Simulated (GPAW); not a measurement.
# Si on a B site in HfB: the Si K absorption edge

Aim: near-edge spectra at the defect, next to it and farther off in Si on a B site in HfB.

Main program and level: GPAW 26.7.0; X-ray absorption from dipole matrix elements to empty bands, plane-wave PAW PBE, without spin-orbit coupling.

Most raw output is cut from this account.

## 1. Set-up

The cell holds 16 atoms: 8 Hf, 1 Si and 7 B. Cell: a = 6.534 Å, b = 6.534 Å, c = 6.534 Å, α = 60.0°, β = 60.0°, γ = 60.0°. It derives from HfB. Si on a B site, neutral, in a 16-site supercell of HfB.

As a file:

```xyz
16
Lattice="0.0000 4.6200 4.6200 4.6200 0.0000 4.6200 4.6200 4.6200 0.0000" Properties=species:S:1:pos:R:3 pbc="T T T"
Hf    2.3100    2.3100    2.3100
Hf    4.6200    4.6200    2.3100
Hf    4.6200    2.3100    4.6200
Hf    2.3100    4.6200    4.6200
Hf    6.9300    4.6200    4.6200
Hf    4.6200    6.9300    4.6200
Hf    4.6200    4.6200    6.9300
Hf    6.9300    6.9300    6.9300
Si    0.0000    0.0000    0.0000
B     2.3100    2.3100    0.0000
B     2.3100    0.0000    2.3100
B     0.0000    2.3100    2.3100
B     4.6200    2.3100    2.3100
B     2.3100    4.6200    2.3100
B     2.3100    2.3100    4.6200
B     4.6200    4.6200    4.6200
```

## 2. Relaxation

Bond lengths around the absorber set the edge shape, so the atoms are relaxed before any spectrum.

File relax.py:

```python
import numpy as np
from ase import Atoms
from ase.parallel import parprint, paropen
from gpaw import GPAW, PW, FermiDirac, Mixer, MixerDif, setup_paths
from ase.optimize import BFGS

atoms = Atoms('Hf8SiB7',
    cell=[[0, 4.62, 4.62],
     [4.62, 0, 4.62],
     [4.62, 4.62, 0]],
    scaled_positions=[[0.25, 0.25, 0.25],
     [0.25, 0.25, 0.75],
     [0.25, 0.75, 0.25],
     [0.75, 0.25, 0.25],
     [0.25, 0.75, 0.75],
     [0.75, 0.25, 0.75],
     [0.75, 0.75, 0.25],
     [0.75, 0.75, 0.75],
     [0, 0, 0],
     [0, 0, 0.5],
     [0, 0.5, 0],
     [0.5, 0, 0],
     [0, 0.5, 0.5],
     [0.5, 0, 0.5],
     [0.5, 0.5, 0],
     [0.5, 0.5, 0.5]],
    magmoms=[0.0, 0.0, 0.0, 0.0, 0.0, 0.0, 0.0, 0.0, 0.5, 0.0, 0.0, 0.0, 0.0, 0.0, 0.0, 0.0],
    pbc=True)
atoms.calc = GPAW(legacy_gpaw=True, mode=PW(400, force_complex_dtype=True), xc='PBE', setups={},
    kpts={'size': (3, 3, 3), 'gamma': True}, occupations=FermiDirac(0.08),
    charge=0, mixer=MixerDif(0.05, 8, 50), maxiter=150,
    convergence={'density': 0.0001, 'eigenstates': 1e-6}, txt='relax.txt')
steps = []
opt = BFGS(atoms, logfile='-')
opt.attach(lambda: steps.append([atoms.get_potential_energy(), float(np.linalg.norm(atoms.get_forces(), axis=1).max())]))
done = opt.run(fmax=0.06, steps=35)
out = dict(done=bool(done), steps=steps, frac=atoms.get_scaled_positions().tolist())
import json
with paropen('out.json', 'w') as f:
    json.dump(out, f)
```

The run is started by

```
$ OMP_NUM_THREADS=1 mpirun -n 4 gpaw python relax.py
```

Elapsed: 84 s, on 4 MPI ranks of Arm Neoverse V1, shared host; peak memory 0.54 GiB; 5.6 min of CPU time.

In 2 steps the energy fell by 1082 meV (energies extrapolated to zero smearing) and the largest force to 0.044 eV/Å. Atom 2 (Hf; the text counts from 1, the script from 0) is among those that moved most, by 0.10 Å.

## 3. Ground state of the crystal

The ground state comes first: it tells whether the system has a gap, which decides how the excited electron is treated.

File scf.py:

```python
import numpy as np
from ase import Atoms
from ase.parallel import parprint, paropen
from gpaw import GPAW, PW, FermiDirac, Mixer, MixerDif, setup_paths
from gpaw.test import gen
setup_paths.insert(0, '.')
gen('Si', name='nch1s', xcname='PBE', corehole=(1, 0, 0), write_xml=True)
from gpaw.mpi import world
world.barrier()

atoms = Atoms('Hf8SiB7',
    cell=[[0, 4.62, 4.62],
     [4.62, 0, 4.62],
     [4.62, 4.62, 0]],
    scaled_positions=[[0.25, 0.25, 0.25],
     [0.2606878, 0.2606878, 0.7393122],
     [0.2606878, 0.7393122, 0.2606878],
     [0.7393122, 0.2606878, 0.2606878],
     [0.2606878, 0.7393122, 0.7393122],
     [0.7393122, 0.2606878, 0.7393122],
     [0.7393122, 0.7393122, 0.2606878],
     [0.75, 0.75, 0.75],
     [0, 0, 0],
     [0, 0, 0.5],
     [0, 0.5, 0],
     [0.5, 0, 0],
     [0, 0.5, 0.5],
     [0.5, 0, 0.5],
     [0.5, 0.5, 0],
     [0.5, 0.5, 0.5]],
    magmoms=[0.0, 0.0, 0.0, 0.0, 0.0, 0.0, 0.0, 0.0, 0.5, 0.0, 0.0, 0.0, 0.0, 0.0, 0.0, 0.0],
    pbc=True)
atoms.calc = calc = GPAW(legacy_gpaw=True, mode=PW(400, force_complex_dtype=True), xc='PBE', setups={8: 'nch1s'},
    kpts={'size': (5, 5, 5), 'gamma': True}, occupations=FermiDirac(0.05),
    charge=0, mixer=MixerDif(0.05, 8, 50), maxiter=150,
    convergence={'density': 0.0001, 'eigenstates': 1e-6}, txt='scf.txt')
energy = atoms.get_potential_energy() + calc.get_reference_energy()
ef = calc.get_fermi_level()
out = dict(energy=energy, fermi=ef, forces=atoms.get_forces().tolist(), magmoms=atoms.get_magnetic_moments().tolist())
parprint(f'all-electron energy {energy:.4f} eV, Fermi level {ef:.4f} eV')
ev = np.array([[calc.get_eigenvalues(k, s) for k in range(len(calc.get_ibz_k_points()))] for s in range(calc.get_number_of_spins())])
out['homo'], out['lumo'], out['counts'] = ev[ev < ef].max(), ev[ev > ef].min(), sorted(set((ev < ef).sum((0, 2)).tolist()))
out['filled'] = (ev[:, 0] < ef).sum(1).tolist()
import json
with paropen('out.json', 'w') as f:
    json.dump(out, f)
```

The run is started by

```
$ OMP_NUM_THREADS=1 mpirun -n 4 gpaw python scf.py
```

Elapsed: 72 s, on 4 MPI ranks; peak memory 0.37 GiB.

The mesh shows no gap, so the system is treated as a metal and the core electron is put at the Fermi level (neutral cell).

## 4. Reference energy of the cell

The photon energy needs a difference of total energies, so the cell and mesh of the coming hole run are first run without a hole.

Edit scf.py of step 3 so:

```diff
@@ -33,3 +33,3 @@
 atoms.calc = calc = GPAW(legacy_gpaw=True, mode=PW(400, force_complex_dtype=True), xc='PBE', setups={8: 'nch1s'},
-    kpts={'size': (5, 5, 5), 'gamma': True}, occupations=FermiDirac(0.05),
+    kpts={'size': (4, 4, 4), 'gamma': True}, occupations=FermiDirac(0.1),
     charge=0, mixer=MixerDif(0.05, 8, 50), maxiter=150,
```

The job ended after 74 s (4 MPI ranks; peak memory 0.55 GiB; 4.9 min of CPU time).

Reference energy: -3291775.703 eV with the cores included.

## 5. Spectrum with XCH, Si atom 9

The holes are 6.5 Å apart. In GPAW the data set carries the hole's charge, so charge=0 means a charged cell and charge=-1 a neutral one. The excited electron is kept in the cell, where it fills the lowest empty states and screens the hole. After the field has converged, empty bands are computed with the density fixed and the dipole matrix elements are summed.

The absorber has 6 Hf at 2.41 Å (octahedral; the defect atom itself).

File xas.py:

```python
import numpy as np
from ase import Atoms
from ase.parallel import parprint, paropen
from gpaw import GPAW, PW, FermiDirac, Mixer, MixerDif, setup_paths
from gpaw.test import gen
setup_paths.insert(0, '.')
gen('Si', name='fch1s', xcname='PBE', corehole=(1, 0, 1), write_xml=True)
from gpaw.mpi import world
world.barrier()

atoms = Atoms('Hf8SiB7',
    cell=[[0, 4.62, 4.62],
     [4.62, 0, 4.62],
     [4.62, 4.62, 0]],
    scaled_positions=[[0.25, 0.25, 0.25],
     [0.2606878, 0.2606878, 0.7393122],
     [0.2606878, 0.7393122, 0.2606878],
     [0.7393122, 0.2606878, 0.2606878],
     [0.2606878, 0.7393122, 0.7393122],
     [0.7393122, 0.2606878, 0.7393122],
     [0.7393122, 0.7393122, 0.2606878],
     [0.75, 0.75, 0.75],
     [0, 0, 0],
     [0, 0, 0.5],
     [0, 0.5, 0],
     [0.5, 0, 0],
     [0, 0.5, 0.5],
     [0.5, 0, 0.5],
     [0.5, 0.5, 0],
     [0.5, 0.5, 0.5]],
    magmoms=[0.0, 0.0, 0.0, 0.0, 0.0, 0.0, 0.0, 0.0, 0.5, 0.0, 0.0, 0.0, 0.0, 0.0, 0.0, 0.0],
    pbc=True)
atoms.calc = calc = GPAW(legacy_gpaw=True, mode=PW(400, force_complex_dtype=True), xc='PBE', setups={8: 'fch1s'},
    kpts={'size': (4, 4, 4), 'gamma': True}, occupations=FermiDirac(0.1),
    charge=-1, mixer=MixerDif(0.05, 8, 50), maxiter=150,
    convergence={'density': 0.0001, 'eigenstates': 1e-6}, txt='scf.txt')
energy = atoms.get_potential_energy() + calc.get_reference_energy()
ef = calc.get_fermi_level()
out = dict(energy=energy, fermi=ef, forces=atoms.get_forces().tolist(), magmoms=atoms.get_magnetic_moments().tolist())
parprint(f'all-electron energy {energy:.4f} eV, Fermi level {ef:.4f} eV')
ev = np.array([[calc.get_eigenvalues(k, s) for k in range(len(calc.get_ibz_k_points()))] for s in range(calc.get_number_of_spins())])
out['homo'], out['lumo'], out['counts'] = ev[ev < ef].max(), ev[ev > ef].min(), sorted(set((ev < ef).sum((0, 2)).tolist()))
out['filled'] = (ev[:, 0] < ef).sum(1).tolist()

from ase.units import Ha
from gpaw.xas import dipole_matrix_elements
nb = int(calc.get_number_of_electrons() / 2) + 134
top, nb = nb, nb + 8 + nb // 12
nscf = calc.fixed_density(kpts={'size': (6, 6, 6), 'gamma': True}, nbands=nb,
    convergence={'bands': top, 'eigenstates': 5e-3}, maxiter=60, txt='nscf.txt')
cell = atoms.cell.array
ops = [cell.T @ U.T @ np.linalg.inv(cell.T) for U in nscf.wfs.kd.symmetry.op_scc]
E = np.arange(-6, 28, 0.1)
fwhm = np.interp(E, [4, 25], [0.9, 3.5])
Y, X, zero, highest = 0, 0, 1e9, 1e9
for spin in range(nscf.get_number_of_spins()):
    wfs = nscf.wfs
    mine = wfs.bd.get_slice()  # this rank's bands
    A = dipole_matrix_elements(wfs.setups[8])
    eps = np.zeros((wfs.kd.nibzkpts, nb))
    d = np.zeros((3, A.shape[1], wfs.kd.nibzkpts, nb), complex)
    for kpt in wfs.kpt_u:
        if kpt.s == spin and 8 in kpt.P_ani:
            eps[kpt.k, mine] = kpt.eps_n * Ha
            d[:, :, kpt.k, mine] = (kpt.weight * wfs.nspins / 2) ** 0.5 * np.inner(A, kpt.P_ani[8])
    world.sum(eps)
    world.sum(d)
    T = np.einsum('amkn,bmkn->abkn', d, d.conj()).real
    T = sum(np.einsum('ai,ijkn,bj->abkn', R, T, R) for R in ops) / len(ops)
    empty = eps > ef
    zero, highest = min(zero, eps[empty].min()), min(highest, eps[:, top - 1].min())
    lines = [(eps, T, empty)] if spin == 0 else lines + [(eps, T, empty)]
for eps, T, empty in lines:
    f = np.einsum('aakn->akn', T).reshape(3, -1)
    x = eps.ravel() - zero
    w = np.interp(x, E, fwhm) / 2.35482
    g = np.exp(-0.5 * ((E[:, None] - x) / w) ** 2) / (w * (2 * np.pi) ** 0.5)
    Y = Y + (f * empty.ravel()) @ g.T
    X = X + (f * ~empty.ravel()) @ g.T
out.update(E=E.round(2).tolist(), xas=Y.tolist(), xes=X.tolist(), zero=zero, valid=highest - zero, nk=len(eps), nb=nb)
for i in range(0, len(E), 10):
    parprint(f'{E[i]:7.2f}', *(f'{v:10.3e}' for v in Y[:, i]))
import json
with paropen('out.json', 'w') as f:
    json.dump(out, f)
```

The run is started by

```
$ OMP_NUM_THREADS=1 mpirun -n 4 gpaw python xas.py
```

It took 3.2 min on 4 MPI ranks; peak memory 0.8 GiB; 13 min of CPU time.

The Si K spectrum, Si atom 9, excited-electron core hole (neutral cell) (energy from the lowest empty level; intensity scaled to a mean of 1 over the first 20 eV):

```csv
E (eV),intensity
-2.00,0.00
-1.25,0.00
-0.50,0.08
0.25,0.66
1.00,0.75
1.75,0.90
2.50,0.86
3.25,0.47
4.00,0.46
4.75,0.64
5.50,0.86
6.25,0.88
7.00,0.96
7.75,0.90
8.50,0.53
9.25,0.42
10.00,0.37
10.75,0.41
11.50,0.56
12.25,0.75
13.00,1.00
13.75,1.21
14.50,1.40
15.25,1.69
16.00,2.03
16.75,2.23
17.50,2.13
18.25,1.73
19.00,1.21
19.75,0.80
20.50,0.58
21.25,0.52
22.00,0.53
22.75,0.54
23.50,0.52
24.25,0.46
25.00,0.39
25.75,0.35
26.50,0.33
27.25,0.33
```

Main maxima below 24 eV (height): 2.1 eV (0.92), 7.3 eV (0.99) and 16.9 eV (2.23). A K edge sees empty p states on the absorber.

The total-energy difference is 1833.70 eV. The tabulated edge of the element is 1839 eV. The functional leaves an error of a few eV in such absolute values.

## 6. Reference energy of the cell

The absorbing element, whose data set is made anew, changes for the next run, so it gets a reference energy of its own.

Edit scf.py of step 4 so:

```diff
@@ -6,3 +6,3 @@
 setup_paths.insert(0, '.')
-gen('Si', name='nch1s', xcname='PBE', corehole=(1, 0, 0), write_xml=True)
+gen('B', name='nch1s', xcname='PBE', corehole=(1, 0, 0), write_xml=True)
 from gpaw.mpi import world
@@ -32,3 +32,3 @@
     pbc=True)
-atoms.calc = calc = GPAW(legacy_gpaw=True, mode=PW(400, force_complex_dtype=True), xc='PBE', setups={8: 'nch1s'},
+atoms.calc = calc = GPAW(legacy_gpaw=True, mode=PW(400, force_complex_dtype=True), xc='PBE', setups={9: 'nch1s'},
     kpts={'size': (4, 4, 4), 'gamma': True}, occupations=FermiDirac(0.1),
```

The run is started by

```
$ OMP_NUM_THREADS=1 mpirun -n 4 gpaw python scf.py
```

It took 2.6 min on 4 MPI ranks; peak memory 0.58 GiB; 10 min of CPU time.

Reference energy: -3291775.703 eV with the cores included.

## 7. Spectrum with XCH, B atom 10

The holes are 6.5 Å apart. The excited electron is kept in the cell, where it fills the lowest empty states and screens the hole. After the field has converged, empty bands are computed with the density fixed and the dipole matrix elements are summed.

The absorber has 6 Hf at 2.31 Å (octahedral; 3.3 Å from the defect atom).

Edit xas.py of step 5 so:

```diff
@@ -6,3 +6,3 @@
 setup_paths.insert(0, '.')
-gen('Si', name='fch1s', xcname='PBE', corehole=(1, 0, 1), write_xml=True)
+gen('B', name='fch1s', xcname='PBE', corehole=(1, 0, 1), write_xml=True)
 from gpaw.mpi import world
@@ -32,3 +32,3 @@
     pbc=True)
-atoms.calc = calc = GPAW(legacy_gpaw=True, mode=PW(400, force_complex_dtype=True), xc='PBE', setups={8: 'fch1s'},
+atoms.calc = calc = GPAW(legacy_gpaw=True, mode=PW(400, force_complex_dtype=True), xc='PBE', setups={9: 'fch1s'},
     kpts={'size': (4, 4, 4), 'gamma': True}, occupations=FermiDirac(0.1),
@@ -58,3 +58,3 @@
     mine = wfs.bd.get_slice()  # this rank's bands
-    A = dipole_matrix_elements(wfs.setups[8])
+    A = dipole_matrix_elements(wfs.setups[9])
     eps = np.zeros((wfs.kd.nibzkpts, nb))
@@ -62,5 +62,5 @@
     for kpt in wfs.kpt_u:
-        if kpt.s == spin and 8 in kpt.P_ani:
+        if kpt.s == spin and 9 in kpt.P_ani:
             eps[kpt.k, mine] = kpt.eps_n * Ha
-            d[:, :, kpt.k, mine] = (kpt.weight * wfs.nspins / 2) ** 0.5 * np.inner(A, kpt.P_ani[8])
+            d[:, :, kpt.k, mine] = (kpt.weight * wfs.nspins / 2) ** 0.5 * np.inner(A, kpt.P_ani[9])
     world.sum(eps)
```

The run is started by

```
$ OMP_NUM_THREADS=1 mpirun -n 4 gpaw python xas.py
```

It took 8.1 min on 4 MPI ranks; peak memory 1 GiB; 32 min of CPU time.

The B K spectrum, B atom 10, excited-electron core hole (neutral cell) (energy from the lowest empty level; intensity scaled to a mean of 1 over the first 20 eV):

```csv
E (eV),isotropic,ε ∥ x,ε ∥ z
-2.00,0.00,0.00,0.00
-1.25,0.00,0.00,0.00
-0.50,0.06,0.06,0.06
0.25,0.56,0.56,0.56
1.00,0.76,0.76,0.76
1.75,0.84,0.86,0.80
2.50,0.73,0.71,0.78
3.25,0.64,0.65,0.61
4.00,0.79,0.85,0.68
4.75,0.97,1.02,0.87
5.50,1.31,1.36,1.21
6.25,1.38,1.34,1.45
7.00,1.30,1.25,1.41
7.75,1.00,0.96,1.07
8.50,0.78,0.79,0.76
9.25,0.65,0.69,0.58
10.00,0.53,0.55,0.48
10.75,0.64,0.65,0.60
11.50,0.91,0.94,0.85
12.25,1.37,1.39,1.34
13.00,1.87,1.84,1.92
13.75,1.98,1.93,2.08
14.50,1.74,1.70,1.84
15.25,1.45,1.40,1.54
16.00,1.18,1.12,1.30
16.75,0.96,0.90,1.07
17.50,0.79,0.77,0.84
18.25,0.66,0.67,0.63
19.00,0.53,0.56,0.45
19.75,0.41,0.45,0.33
20.50,0.34,0.38,0.27
21.25,0.33,0.36,0.26
22.00,0.34,0.37,0.27
22.75,0.34,0.38,0.28
23.50,0.35,0.38,0.29
24.25,0.36,0.39,0.31
25.00,0.40,0.42,0.34
25.75,0.45,0.48,0.39
26.50,0.50,0.53,0.45
27.25,0.54,0.56,0.50
```

Main maxima below 24 eV (height): 1.8 eV (0.84), 6.1 eV (1.38) and 13.5 eV (2.00). 

The total-energy difference is 184.94 eV. The functional leaves an error of a few eV in such absolute values.

## 8. Spectrum with XCH, B atom 16

The absorber has 6 Hf at 2.21 Å (octahedral; 4.6 Å from the defect atom).

Edit xas.py of step 7 so:

```diff
@@ -32,3 +32,3 @@
     pbc=True)
-atoms.calc = calc = GPAW(legacy_gpaw=True, mode=PW(400, force_complex_dtype=True), xc='PBE', setups={9: 'fch1s'},
+atoms.calc = calc = GPAW(legacy_gpaw=True, mode=PW(400, force_complex_dtype=True), xc='PBE', setups={15: 'fch1s'},
     kpts={'size': (4, 4, 4), 'gamma': True}, occupations=FermiDirac(0.1),
@@ -58,3 +58,3 @@
     mine = wfs.bd.get_slice()  # this rank's bands
-    A = dipole_matrix_elements(wfs.setups[9])
+    A = dipole_matrix_elements(wfs.setups[15])
     eps = np.zeros((wfs.kd.nibzkpts, nb))
@@ -62,5 +62,5 @@
     for kpt in wfs.kpt_u:
-        if kpt.s == spin and 9 in kpt.P_ani:
+        if kpt.s == spin and 15 in kpt.P_ani:
             eps[kpt.k, mine] = kpt.eps_n * Ha
-            d[:, :, kpt.k, mine] = (kpt.weight * wfs.nspins / 2) ** 0.5 * np.inner(A, kpt.P_ani[9])
+            d[:, :, kpt.k, mine] = (kpt.weight * wfs.nspins / 2) ** 0.5 * np.inner(A, kpt.P_ani[15])
     world.sum(eps)
```

Elapsed: 3.2 min, on 4 MPI ranks; peak memory 0.81 GiB.

The B K spectrum, B atom 16, excited-electron core hole (neutral cell) (energy from the lowest empty level; intensity scaled to a mean of 1 over the first 20 eV):

```csv
E (eV),intensity
-2.0,0.00
-1.4,0.00
-0.8,0.00
-0.2,0.08
0.4,0.31
1.0,0.42
1.6,0.60
2.2,0.63
2.8,0.52
3.4,0.56
4.0,0.66
4.6,0.83
5.2,1.11
5.8,1.39
6.4,1.80
7.0,2.35
7.6,2.13
8.2,1.08
8.8,0.39
9.4,0.26
10.0,0.33
10.6,0.44
11.2,0.58
11.8,0.78
12.4,1.03
13.0,1.23
13.6,1.29
14.2,1.26
14.8,1.22
15.4,1.24
16.0,1.34
16.6,1.47
17.2,1.52
17.8,1.42
18.4,1.20
19.0,0.96
19.6,0.76
20.2,0.63
20.8,0.55
21.4,0.49
22.0,0.44
22.6,0.39
23.2,0.34
23.8,0.30
24.4,0.29
25.0,0.30
25.6,0.32
26.2,0.35
26.8,0.39
27.4,0.43
```

Main maxima below 24 eV (height): 2.0 eV (0.64), 7.2 eV (2.41), 13.6 eV (1.29) and 17.1 eV (1.52). 

The total-energy difference is 184.37 eV.

## 9. Site by site

```csv
atom,surroundings,onset shift (eV),energy of the highest intensity below 16 eV
10,6 Hf at 2.31 Å (octahedral; 3.3 Å from the defect atom),+0.00,13.5
16,6 Hf at 2.21 Å (octahedral; 4.6 Å from the defect atom),-0.57,7.2
```

On one energy scale, from the first site's zero:

```csv
E (eV),atom 10,atom 16
-2.0,0.00,0.00
-1.0,0.00,0.03
0.0,0.36,0.35
1.0,0.76,0.59
2.0,0.84,0.56
3.0,0.63,0.59
4.0,0.79,0.82
5.0,1.07,1.29
6.0,1.38,1.97
7.0,1.30,2.17
8.0,0.90,0.57
9.0,0.71,0.27
10.0,0.53,0.43
11.0,0.71,0.69
12.0,1.19,1.09
13.0,1.87,1.29
14.0,1.92,1.23
15.0,1.55,1.26
16.0,1.18,1.47
17.0,0.90,1.47
18.0,0.70,1.13
19.0,0.53,0.77
20.0,0.38,0.57
21.0,0.33,0.48
22.0,0.34,0.39
23.0,0.35,0.31
24.0,0.36,0.29
25.0,0.40,0.32
26.0,0.47,0.37
27.0,0.53,0.44
```

## 10. Results

```
absorber and edge                                    : Si K, atom 9 of the ground-state input (counted from 1)
surroundings                                         : 6 Hf at 2.41 Å (octahedral; the defect atom itself)
highest intensity below 16 eV                        : 15.9 eV above the zero, height 1.99
photon energy of the zero (spin-polarised hole, raw) : 1833.7 eV (uncertain by a few eV)
```

What this shows: The Si K edge of atom 9, with 6 Hf at 2.41 Å (octahedral; the defect atom itself), has its main maxima at 2.1 eV (0.92), 7.3 eV (0.99) and 16.9 eV (2.23) above the zero, which lies near 1834 eV in photon energy (uncertain by a few eV) (Gaussian full width 0.9 eV up to 4 eV, rising linearly to 3.5 eV at 25 eV). The B K spectra of the 2 sites differ in shape by up to 37 % r.m.s. after the best shift, and their zeros spread over 0.57 eV. The hole lies in one spin channel, while the script sums the empty states of both and takes the lower zero; where the two channels are split, this blurs and shifts the curve. The starting moments shrank to 0.00 μB or less, so this is hardly a magnetic state. In so small a cell the defects form an ordered array, and no site is far from one.

[Logs are printed without paths, hosts, clocks, repeated set-up lines and the standing remarks that a program may print on its own settings, such as how far it seeks lower states.]

[Hosts, paths, dates, database ids (printed as entryN), source tags and the programs' standing remarks are cut or masked in the printed files.]

[Lists of maxima count a maximum above −3 eV only where it reaches 4 % of the highest in the window and stands out from its surroundings by 2 % of it (1.5 % where it reaches 55 %); shoulders and weaker maxima are passed over, and of the rest the first, up to two pre-edge ones and the few strongest are named.]
